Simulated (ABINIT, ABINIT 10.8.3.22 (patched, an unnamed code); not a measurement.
**K2S (Fm-3m): G0W0 with ABINIT, start to end**

Wanted: ground state, empty states, screening and self-energy for K2S (Fm-3m).

Method: PBE and many-body steps on it, plane waves, in ABINIT 10.8.3.22 (patched build).

## Step 1: The structure

The structure is cubic, space group Fm-3m (No. 225). The conventional cell has a = 7.391 Å, b = 7.391 Å, c = 7.391 Å, α = 90.00°, β = 90.00°, γ = 90.00°. Nearest to K lie 4 S at 3.20 Å. Nearest to S lie 8 K at 3.20 Å. Farther neighbours and most contacts between anions are not listed.

As a file:

```cif
data_structure
_symmetry_space_group_name_H-M 'P 1'
_symmetry_Int_Tables_number 1
_cell_length_a 5.2262
_cell_length_b 5.2262
_cell_length_c 5.2262
_cell_angle_alpha 60.000
_cell_angle_beta 60.000
_cell_angle_gamma 60.000
_cell_volume 100.94
loop_
_atom_site_label
_atom_site_type_symbol
_atom_site_fract_x
_atom_site_fract_y
_atom_site_fract_z
_atom_site_occupancy
K1 K 0.25000 0.25000 0.25000 1
K2 K 0.75000 0.75000 0.75000 1
S3 S 0.00000 0.00000 0.00000 1
```

The cell and positions come from the Crystallography Open Database and are kept as given unless a step says otherwise.

## Step 2: Ground state

This step: ABINIT 10.8.3.22 (patched build); DFT, PBE, plane waves, norm-conserving pseudopotentials.

The ground-state density comes first.

Contents of run.abi:

```
acell 3*1.0 Angstrom
rprim 
  -0.000000000000 3.695500000000 3.695500000000
  3.695500000000 -0.000000000000 3.695500000000
  3.695500000000 3.695500000000 -0.000000000000
ntypat 2
znucl 19 16
natom 3
typat 1 1 2
xred 
  0.250000000000 0.250000000000 0.250000000000
  0.750000000000 0.750000000000 0.750000000000
  0.000000000000 0.000000000000 0.000000000000
pp_dirpath "pseudos"
pseudos "K.upf, S.upf"
ecut 33
ngkpt 6 6 6
nshiftk 1
shiftk 0 0 0
kptopt 1
chksymbreak 0
nband 17
occopt 1
tolvrs 1e-10
nstep 60
prtwf 0
optforces 0
optstress 0
indata_prefix "in"
outdata_prefix "out"
tmpdata_prefix "tmp"
```

Started as:

```sh
$ abinit run.abi > log
```

Numbers of over 12 decimals in the logs are rounded to 6 here.

The program printed:

```text
.Version 10.8.3.22 of ABINIT. v10.8.2 released Aug 2026.

 Symmetries : space group Fm -3 m (#225); Bravais cF (face-center cubic)
================================================================================
 Values of the parameters that define the memory need of the present run
     intxc =       0    ionmov =       0      iscf =       7    lmnmax =       6
     lnmax =       6     mgfft =      54  mpssoang =       3    mqgrid =    3001
     natom =       3  nloc_mem =       1    nspden =       1   nspinor =       1
    nsppol =       1      nsym =      48    n1xccc =    2501    ntypat =       2
    occopt =       1   xclevel =       2
-    mband =          17        mffmem =           1         mkmem =          16
       mpw =        6190          nfft =      157464          nkpt =          16
================================================================================
  Rough estimation (10% accuracy) of disk space for files :
================================================================================

--------------------------------------------------------------------------------
------------- Echo of variables that govern the present computation ------------
--------------------------------------------------------------------------------
 -outvars: echo values of preprocessed input variables --------
            acell      1.8897261259E+00  1.8897261259E+00  1.8897261259E+00 Bohr

      chksymbreak           0
             ecut      3.30000000E+01 Hartree
-          fftalg         112

              ixc     -101130
              kpt      0.00000000E+00  0.00000000E+00  0.00000000E+00
                       1.66666667E-01  0.00000000E+00  0.00000000E+00
                       3.33333333E-01  0.00000000E+00  0.00000000E+00
                       5.00000000E-01  0.00000000E+00  0.00000000E+00
                       1.66666667E-01  1.66666667E-01  0.00000000E+00
                       3.33333333E-01  1.66666667E-01  0.00000000E+00
                       5.00000000E-01  1.66666667E-01  0.00000000E+00
                      -3.33333333E-01  1.66666667E-01  0.00000000E+00
                      -1.66666667E-01  1.66666667E-01  0.00000000E+00
   [... 5 further rows ...]
                      -3.33333333E-01  3.33333333E-01  1.66666667E-01
                      -3.33333333E-01  5.00000000E-01  1.66666667E-01
         kptrlatt        6    0    0      0    6    0      0    0    6
          kptrlen      5.92568174E+01
P           mkmem          16
            natom           3
            nband          17
            ngfft          54      54      54
             nkpt          16
            nstep          60
             nsym          48
           ntypat           2
              occ      2.000000  2.000000  2.000000  2.000000  2.000000  2.000000
                       2.000000  2.000000  2.000000  2.000000  2.000000  2.000000
                       0.000000  0.000000  0.000000  0.000000  0.000000
        optforces           0
        optstress           0
            prtwf           0
            rprim     -0.0000000000E+00  3.6955000000E+00  3.6955000000E+00
[...]
spgroup         225

           tolvrs      1.00000000E-10

             xred      2.5000000000E-01  2.5000000000E-01  2.5000000000E-01
[...]
znucl       19.00000   16.00000

================================================================================

 chkinp: Checking input parameters for consistency.

================================================================================
== DATASET  1 ==================================================================
-   mpi_nproc: 1, omp_nthreads: -1 (-1 if OMP is not activated)

--- !DatasetInfo
iteration_state: {dtset: 1, }
dimensions: {natom: 3, nkpt: 16, mband: 17, nsppol: 1, nspinor: 1, nspden: 1, mpw: 6190, }
cutoff_energies: {ecut:  33.0, pawecutdg:  -1.0, }
electrons: {nelect:   2.40000000E+01, charge:   0.00000000E+00, occopt:   1.00000000E+00, tsmear:   1.00000000E-02, }

 Real(R)+Recip(G) space primitive vectors, cartesian coordinates (Bohr,Bohr^-1):
 R(1)=  0.0000000  6.9834829  6.9834829  G(1)= -0.0715975  0.0715975  0.0715975
 R(2)=  6.9834829  0.0000000  6.9834829  G(2)=  0.0715975 -0.0715975  0.0715975
 R(3)=  6.9834829  6.9834829  0.0000000  G(3)=  0.0715975  0.0715975 -0.0715975
 Unit cell volume ucvol=  6.8115542E+02 bohr^3
 Angles (23,13,12)=  6.00000000E+01  6.00000000E+01  6.00000000E+01 degrees

 getcut: wavevector=  0.0000  0.0000  0.0000  ngfft=  54  54  54
         ecut(hartree)=     33.000   => boxcut(ratio)=   2.11511

--- Pseudopotential description ------------------------------------------------
- K Generated using ONCVPSP code by D. R. Hamann
- 19.00000   9.00000  171031                  znucl, zion, pspdat
12 -101130 2 -1 2222                          pspcod,pspxc,lmax,lloc,mmax
     nproj     2     2     2
  pspatm : epsatm=    8.42413758
         --- l  ekb(1:nproj) -->
[...]
pspatm: atomic psp has been read  and splines computed

- S Generated using ONCVPSP code by D. R. Hamann
- 16.00000   6.00000  171031                  znucl, zion, pspdat
12 -101130 2 -1 1146                          pspcod,pspxc,lmax,lloc,mmax
     nproj     2     2     2
  pspatm : epsatm=    9.01821529
         --- l  ekb(1:nproj) -->
[...]
pspatm: atomic psp has been read  and splines computed

   6.20795771E+02                                ecore*ucvol(ha*bohr**3)
--------------------------------------------------------------------------------

_setup2: Arith. and geom. avg. npw (full set) are    6170.023    6170.008

================================================================================

--- !BeginCycle
iteration_state: {dtset: 1, }
solver: {iscf: 7, nstep: 60, nline: 4, wfoptalg: 0, }
tolerances: {tolvrs: 1.00E-10, }

     iter   Etot(hartree)      deltaE(h)  residm     vres2
 ETOT  1  -71.162727841318    -7.116E+01 3.729E-02 9.050E+02
 ETOT  2  -71.255172760298    -9.244E-02 1.017E-02 9.104E+01
 ETOT  3  -71.264903335252    -9.731E-03 2.040E-03 2.525E+00
 ETOT  4  -71.265058176642    -1.548E-04 1.296E-03 6.359E-02
 ETOT  5  -71.265060795038    -2.618E-06 9.894E-04 3.355E-03
 ETOT  6  -71.265060867956    -7.292E-08 2.894E-04 4.727E-04
 ETOT  7  -71.265060878474    -1.052E-08 3.807E-04 9.137E-05
 ETOT  8  -71.265060879995    -1.520E-09 2.096E-04 1.325E-05
 ETOT  9  -71.265060880232    -2.374E-10 2.088E-04 1.098E-07
 ETOT 10  -71.265060880236    -3.922E-12 1.701E-04 4.153E-09
 ETOT 11  -71.265060880238    -2.430E-12 1.900E-04 1.101E-10
 ETOT 12  -71.265060880236     2.601E-12 1.321E-04 9.507E-12

 At SCF step   12       vres2   =  9.51E-12 < tolvrs=  1.00E-10 =>converged.

--- !ResultsGS
iteration_state: {dtset: 1, }
comment   : Summary of ground state results
lattice_vectors:
- [ -0.0000000,   6.9834829,   6.9834829, ]
- [  6.9834829,  -0.0000000,   6.9834829, ]
- [  6.9834829,   6.9834829,  -0.0000000, ]
lattice_lengths: [   9.87614,    9.87614,    9.87614, ]
lattice_angles: [ 60.000,  60.000,  60.000, ] # degrees, (23, 13, 12)
lattice_volume:   6.8115542E+02
convergence: {deltae:  2.601E-12, res2:  9.507E-12, residm:  1.321E-04, diffor:  0.000E+00, }
etotal    :  -7.12650609E+01
entropy   :   0.00000000E+00
fermie    :   6.17436031E-02
cartesian_stress_tensor: null
pressure_GPa: null
xred      :
- [  2.5000E-01,   2.5000E-01,   2.5000E-01,  K]
- [  7.5000E-01,   7.5000E-01,   7.5000E-01,  K]
- [  0.0000E+00,   0.0000E+00,   0.0000E+00,  S]
cartesian_forces: null
force_length_stats: {min: null, max: null, mean: null, }

 Integrated electronic density in atomic spheres:
 ------------------------------------------------
 Atom  Sphere_radius  Integrated_density
[...]
2        2.00000          6.93116406
    3        2.00000          3.88367903
================================================================================

 ----iterations are completed or convergence reached----

 Mean square residual over all n,k,spin=   96.969E-08; max=  13.214E-05
 reduced coordinates (array xred) for    3 atoms
       0.250000000000      0.250000000000      0.250000000000
       0.750000000000      0.750000000000      0.750000000000
       0.000000000000      0.000000000000      0.000000000000
 rms dE/dt=  0.0000E+00; max dE/dt=  0.0000E+00; dE/dt below (all hartree)
    1       0.000000000000      0.000000000000      0.000000000000
    2       0.000000000000      0.000000000000      0.000000000000
    3       0.000000000000      0.000000000000      0.000000000000

 cartesian coordinates (angstrom) at end:
    1      1.847750     1.847750     1.847750
    2      5.543250     5.543250     5.543250
    3      0.000000     0.000000     0.000000
 length scales=  1.889726125908  1.889726125908  1.889726125908 bohr
              =  1.000000000000  1.000000000000  1.000000000000 angstroms
 prteigrs : about to open file out_EIG
 Fermi (or HOMO) energy (hartree) =   0.06174   Average Vxc (hartree)=  -0.27336
 Eigenvalues (hartree) for nkpt=  16  k points:
 kpt#   1, nband= 17, wtk=  0.00463, kpt=  0.0000  0.0000  0.0000 (reduced coord)
  -1.01174   -1.00865   -0.40887   -0.40887   -0.40887   -0.40001   -0.40001   -0.40001
  -0.29173    0.05434    0.05434    0.05434    0.14977    0.26265    0.26265    0.33668
   0.33668
 prteigrs : prtvol=0 or 1, do not print more k-points.

--- !EnergyTerms
iteration_state     : {dtset: 1, }
comment             : Components of total free energy in Hartree
kinetic             :  2.44997595901756E+01
hartree             :  1.69040891048403E+01
xc                  : -1.60388693117639E+01
Ewald energy        : -4.50189971773756E+01
psp_core            :  9.11386376255491E-01
local_psp           : -6.24657412572781E+01
non_local_psp       :  9.94331179491057E+00
total_energy        : -7.12650608802357E+01
total_energy_eV     : -1.93922109745544E+03
band_energy         : -9.16122722763169E+00

== END DATASET(S) ==============================================================
================================================================================

 -outvars: echo values of variables after computation  --------
           etotal     -7.1265060880E+01
            nband          17
             nkpt          16
          spgroup         225
 [... the other variables as echoed above ...]

 Calculation completed.
```

Run time: 74 s. Hardware: 1 MPI rank of Arm Neoverse V1, shared host; peak memory 0.13 GiB.

Numbers from this step:

| Property | Result |
| --- | --- |
| total energy | -1939.2211 eV |
| gap | 2.395 eV |
| k of the valence top | 0.5, 0.5, 0 |
| k of the conduction bottom | 0, 0, 0 |
| least direct gap | 2.597 eV |

The gap is indirect, with the least direct gap 0.20 eV higher.

[end of part 1 of 3]

[Paths, hosts, dates, memory and timing lines, banners, echoed tables and standing remarks are left out of the program output.]

[Logs are printed without paths, hosts, clocks, repeated set-up lines and the standing remarks that a program may print on its own settings, such as how far it seeks lower states.]

[Runs of the session that timed out or met a known fault of the program may be left out.]

[Hosts, paths, dates, database ids (printed as entryN), source tags and the programs' standing remarks are cut or masked in the printed files.]

[G0W0 gaps are taken among the corrected bands and points alone; a level outside them can change the order at an edge.]

[Where the unnamed code stands beside ABINIT at settings called matched, ABINIT's density can come from a denser mesh and the files from another edition; pairs whose starting gaps differed by over 0.03 eV were left out, so agreement reads better than it is.]
